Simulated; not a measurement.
# Collinear magnetic orders of Eu2Ge3Au, part 2 of 2

Does Eu2Ge3Au prefer parallel or opposed moments?

Plane-wave spin-polarised DFT; first run at LDA with U = 6 eV on Eu f; each input names its own settings.

So far. Step 3 (Start 2: antiferro +−): The run ends antiferromagnetic, with moments up to 6.93 μB, 0.990 meV an atom below the first run in free energy. Step 4 (Start 3: antiferro q=(0,0,1/2) +−−+): The run ends antiferromagnetic, with moments up to 6.93 μB, 0.959 meV an atom below the first run in free energy.

In doubt: couplings from runs with rigid moments are approximate, which bears on exchange couplings and what follows from them.

## (5) Run 4 (antiferro q=(0,1/2,1/2) +−+−)

Level of this step: LDA with U = 6 eV on Eu f; plane-wave spin-polarised DFT, collinear, default PAW files, self-consistent single point.

This order needs a doubled cell of 12 atoms.

This run holds the same structure in another cell (b 4.391 → 8.783 Å, c 17.448 → 9.767 Å, α 90.0 → 63.3°, β 90.0 → 103.0°).

File input.yaml:

```yaml
crystal:
  lattice:
    - [4.3913709977, 0.0, 0.0]
    - [-4.3913709976, 7.6060776828, 0.0]
    - [-2.1956854988, 3.8030388414, 8.724132]
  atoms:
    - { symbol: Eu, position: [0.0, 0.877465, 0.24507], spin: 7.0 }
    - { symbol: Eu, position: [0.0, 0.377465, 0.24507], spin: -7.0 }
    - { symbol: Eu, position: [0.0, 0.622535, 0.75493], spin: 7.0 }
    - { symbol: Eu, position: [0.0, 0.122535, 0.75493], spin: -7.0 }
    - { symbol: Ge, position: [0.33333333, 0.083333335, 0.5] }
    - { symbol: Ge, position: [0.33333333, 0.583333335, 0.5] }
    - { symbol: Ge, position: [0.66666667, 0.166666665, 0.0] }
    - { symbol: Ge, position: [0.66666667, 0.666666665, 0.0] }
    - { symbol: Ge, position: [0.66666667, 0.916666665, 0.5] }
    - { symbol: Ge, position: [0.66666667, 0.416666665, 0.5] }
    - { symbol: Au, position: [0.33333333, 0.333333335, 0.0] }
    - { symbol: Au, position: [0.33333333, 0.833333335, 0.0] }
magnetization:
  spin_polarized: true
kpoints:
  mp_grid: { grid: [12, 12, 12] }
hamiltonian:
  xc: lda
  hubbard:
    sites: [{ species: Eu, l: f, u_eff: 6.0 }]
    projectors: ortho-atomic
scf:
  occupations: { method: fermi_dirac, width: 0.15 }
  lower_state_search: "off"
checkpoint:
  write: ground.run
  compress: false
  write_wavefunctions: false
  write_every: 100000
```

Command:

```console
$ dft run input.yaml --threads 4 --pin off --max-ram 8192MiB --backend cpu --events-out ev --progress --plain --runs-dir out
```

Numbers of over 12 decimals in the logs are rounded to 6 here.

The program printed:

```text
band count auto-derived: 133, from the close of a first SCF at 131 (N_el = 190.0; filled up to band 95; 131 by the electrons, moments and atoms)
Engine: dft, aarch64-unknown-linux-gnu
Pseudopotentials: kind: paw
Pseudopotential: Eu, paw, valence charge 17, recommended cutoff 420 eV (normal), Eu.paw
Pseudopotential: Ge, paw, valence charge 14, recommended cutoff 420 eV (normal), Ge.paw
Pseudopotential: Au, paw, valence charge 19, recommended cutoff 420 eV (normal), Au.paw
Functional definition: SPW92
  exchange = slater_x
  correlation = pw_c
[...]
with nothing else changed it takes a maximum of at least 10.18 GiB, with nothing to spare, and 11.19 GiB leaves up to a tenth: --max-ram 11.19GiB where that set the maximum, else more of the term that did, and with no share typed, where 11.19 GiB is over 0.88 of the host's memory or its container's limit, a share of 0.88 or more that holds the maximum too (--max-ram-frac F), where one does; The budget is ten eleventh [...]
`preliminary scf` is the first of a solve's two SCFs, on fewer bands: with scf.n_extra_bands typed, at a count that the run does not raise, a solve makes one SCF (not on a resume, whose deck is fixed)
```

Elapsed: 0.91 s, on 4 threads of Arm Neoverse V1, shared host; peak memory 0.3 GiB.

The run ended with an error.

The program's message: “Error: memory limit exceeded: the `cold-start seed` phase of `preliminary scf` needs 10.17 GiB against the run's memory maximum of 8.00 GiB; largest carriers: wavefunctions 6.23 GiB, hubbard atomic ta …”

The program's reason: memory limit exceeded: the `cold-start seed` phase of `preliminary scf` needs 10.17 GiB against the run's memory maximum of 8.00 GiB.

## (6) Start 5: antiferro q=(0,1/2,0) +−−+

The cell is doubled to 12 atoms to hold this order.

This run holds the same structure in another cell (b 4.391 → 8.783 Å, c 17.448 → 8.724 Å).

input.yaml, the sections that differ from step 5:

```yaml
crystal:
  lattice:
    - [4.3913709977, 0.0, 0.0]
    - [-4.3913709976, 7.6060776828, 0.0]
    - [0.0, 0.0, 8.724132]
  atoms:
    - { symbol: Eu, position: [0.0, 0.0, 0.24507], spin: 7.0 }
    - { symbol: Eu, position: [0.0, 0.5, 0.24507], spin: -7.0 }
    - { symbol: Eu, position: [0.0, 0.0, 0.75493], spin: -7.0 }
    - { symbol: Eu, position: [0.0, 0.5, 0.75493], spin: 7.0 }
    - { symbol: Ge, position: [0.33333333, 0.333333335, 0.5] }
    - { symbol: Ge, position: [0.33333333, 0.833333335, 0.5] }
    - { symbol: Ge, position: [0.66666667, 0.166666665, 0.0] }
    - { symbol: Ge, position: [0.66666667, 0.666666665, 0.0] }
    - { symbol: Ge, position: [0.66666667, 0.166666665, 0.5] }
    - { symbol: Ge, position: [0.66666667, 0.666666665, 0.5] }
    - { symbol: Au, position: [0.33333333, 0.333333335, 0.0] }
    - { symbol: Au, position: [0.33333333, 0.833333335, 0.0] }
kpoints:
  mp_grid: { grid: [12, 6, 6] }
# magnetization, hamiltonian, scf, checkpoint: as in step 5
```

The program printed:

```text
band count auto-derived: 133, from the close of a first SCF at 131 (N_el = 190.0; filled up to band 95; 131 by the electrons, moments and atoms)
Engine: dft, aarch64-unknown-linux-gnu
Pseudopotentials: kind: paw
Pseudopotential: Eu, paw, valence charge 17, recommended cutoff 420 eV (normal), Eu.paw
Pseudopotential: Ge, paw, valence charge 14, recommended cutoff 420 eV (normal), Ge.paw
[...]
spin=Collinear: Kerker preconditioning applied to the charge; magnetization (m = ρ↑ − ρ↓) channel mixes plain (no charge-response kernel on spin).
SCF iter   2: F=—  HF=-85293.040825 eV  |F-HF|=—  |Δ(HF+E_count)|=   3.55e-5  Δρ=1.98e-6 (↑1.98e-6 ↓1.98e-6)  dr2=5.09e-8  dr2_m=2.49e-9  M=0.000 μB ∫|m|=28.511 μB  β_m=0.65  ethr=4.57e-11  ⟨swp⟩=12.2  Hψ=62630  notcnv=0
[key lines of the parts left out:]
SCF converged after 15 iterations
Magnetization: 0.0000 μB (95.0000 up, 95.0000 down)
Free energy (F): -85293.040825 eV
Fermi energy:    11.286247 eV
```

It took 6.5 min on 4 threads; peak memory 5.2 GiB.

The run was cut off at the time limit after its SCF loop had closed; no result of it is taken.

## (7) Start 6: antiferro q=(0,1/2,0) +−+−

This order needs a doubled cell of 12 atoms.

This run holds the same structure in another cell (b 4.391 → 8.783 Å, c 17.448 → 8.724 Å).

input.yaml, as its differences from that of step 6:

```diff
@@ -8,4 +8,4 @@
     - { symbol: Eu, position: [0.0, 0.5, 0.24507], spin: -7.0 }
-    - { symbol: Eu, position: [0.0, 0.0, 0.75493], spin: -7.0 }
-    - { symbol: Eu, position: [0.0, 0.5, 0.75493], spin: 7.0 }
+    - { symbol: Eu, position: [0.0, 0.0, 0.75493], spin: 7.0 }
+    - { symbol: Eu, position: [0.0, 0.5, 0.75493], spin: -7.0 }
     - { symbol: Ge, position: [0.33333333, 0.333333335, 0.5] }
```

The program printed:

```text
band count auto-derived: 133, from the close of a first SCF at 131 (N_el = 190.0; filled up to band 95; 131 by the electrons, moments and atoms)
Engine: dft, aarch64-unknown-linux-gnu
Pseudopotentials: kind: paw
Pseudopotential: Eu, paw, valence charge 17, recommended cutoff 420 eV (normal), Eu.paw
Pseudopotential: Ge, paw, valence charge 14, recommended cutoff 420 eV (normal), Ge.paw
[...]
spin=Collinear: Kerker preconditioning applied to the charge; magnetization (m = ρ↑ − ρ↓) channel mixes plain (no charge-response kernel on spin).
SCF iter   2: F=—  HF=-85293.039903 eV  |F-HF|=—  |Δ(HF+E_count)|=   3.31e-5  Δρ=1.99e-6 (↑1.99e-6 ↓1.99e-6)  dr2=5.07e-8  dr2_m=2.49e-9  M=0.000 μB ∫|m|=28.527 μB  β_m=0.65  ethr=4.44e-11  ⟨swp⟩=12.1  Hψ=63189  notcnv=0
[key lines of the parts left out:]
SCF converged after 15 iterations
Magnetization: 0.0000 μB (95.0000 up, 95.0000 down)
Free energy (F): -85293.039903 eV
Fermi energy:    11.284405 eV
```

It took 6.5 min on 4 threads; peak memory 5.2 GiB.

The run was cut off at the time limit after its SCF loop had closed; no result of it is taken.

## (8) Ranking

Lowest of the starts tried; no proof of the ground state. Ranking, by row:

| typed order | final state | order kept | energy over the lowest (meV an atom) | energy (meV a magnetic atom) | largest moment (μB) | net moment (μB a cell) | atoms |
| --- | --- | --- | --- | --- | --- | --- | --- |
| antiferro +- | antiferromagnetic | yes | 0 | 0 | 6.927 | 0 | 6 |
| antiferro q=(0,0,1/2) +--+ | antiferromagnetic | yes | 0.031 | 0.093 | 6.928 | 0 | 12 |
| ferro ++ | ferromagnetic | yes | 0.99 | 2.969 | 6.926 | 14.2 | 6 |

## (9) Check by the couplings

Couplings from a run on the lowest state (rigid moments), for some of the shells:

| pair | distance (Å) | mean J (meV) | range within the shell (meV) |
| --- | --- | --- | --- |
| Eu–Eu | 4.28 | -0.233 | 0 |
| Eu–Eu | 4.39 | -0.0557 | 0 |
| Eu–Eu | 4.45 | -0.233 | 0 |
| Eu–Eu | 6.13 | -0.0259 | 0 |
| Eu–Eu | 6.25 | -0.169 | 0 |
| Eu–Eu | 7.61 | -0.0666 | 0 |
| Eu–Eu | 8.72 | 0.0581 | 0.072 |
| Eu–Eu | 8.78 | 0.0438 | 0 |
| Eu–Eu | 8.81 | -0.0533 | 0 |

With E = −Σ J e·e over ordered pairs, summed pair by pair out to 11.57 Å, the orders cost (meV a magnetic atom):

| typed order | self-consistent | from the couplings |
| --- | --- | --- |
| antiferro +- | 0.0 | 0.0 |
| antiferro q=(0,0,1/2) +--+ | 0.1 | -0.1 |
| ferro ++ | 3.0 | 3.1 |

## (10) Summary of results

```
lowest state found                : antiferromagnetic (typed antiferro +−)
largest site moment in that state : 6.93 μB
net moment a cell in that state   : 0 μB
next state                        : antiferromagnetic, 0.0927 meV a magnetic atom higher
```

In words: Of the runs that finished, the antiferromagnetic state from the start «antiferro +−» lies lowest, with moments up to 6.93 μB, 0.093 meV a magnetic atom below the next, another antiferromagnetic state. The two lowest states lie so close that the mesh, the functional or spin–orbit coupling could swap them. The moments on Eu change by no more than 1 % between the orders, so they keep their size. A coupling run on the lowest state with moments reads a negative rotation (-0.061 meV a cell at q = (0.00, 0.07, 0.00) of its cell, a point of a coarse mesh), so another order, collinear or not, may lie lower; for orders in the ranking the self-consistent energies outweigh this reading. The couplings rank the orders otherwise than the self-consistent runs; why was not tested. Not in the ranking, since the run did not finish: «antiferro q=(0,1/2,1/2) +−+−», «antiferro q=(0,1/2,0) +−−+» and «antiferro q=(0,1/2,0) +−+−». These are free energies at a smearing of 0.15 eV.

What this leaves open: Only free energies at a smearing of 0.15 eV are compared; with states at the Fermi level the differences shift at zero width. Only the starts of this study were tried; further patterns, canted and longer-period orders are not in the ranking. The cell is a computed entry of a database, at its computed volume; whether it is the phase that this substance takes at low temperature was not checked, so the results belong to this structure alone. The program's own search for lower states was off in the run that this rests on. The 4f shell is half filled, so it carries no orbital moment to first order.

[Logs and program files are shortened in this print: banners, set-up blocks, solver, clock and traceback lines can be left out without a mark of their own.]

[Logs are printed without paths, hosts, clocks, repeated set-up lines and the standing remarks that a program may print on its own settings, such as how far it seeks lower states.]

[Hosts, paths, dates, database ids (printed as entryN), source tags and the programs' standing remarks are cut or masked in the printed files.]

[Where a cell is said to come from a database of computed structures, the database is the Materials Project.]
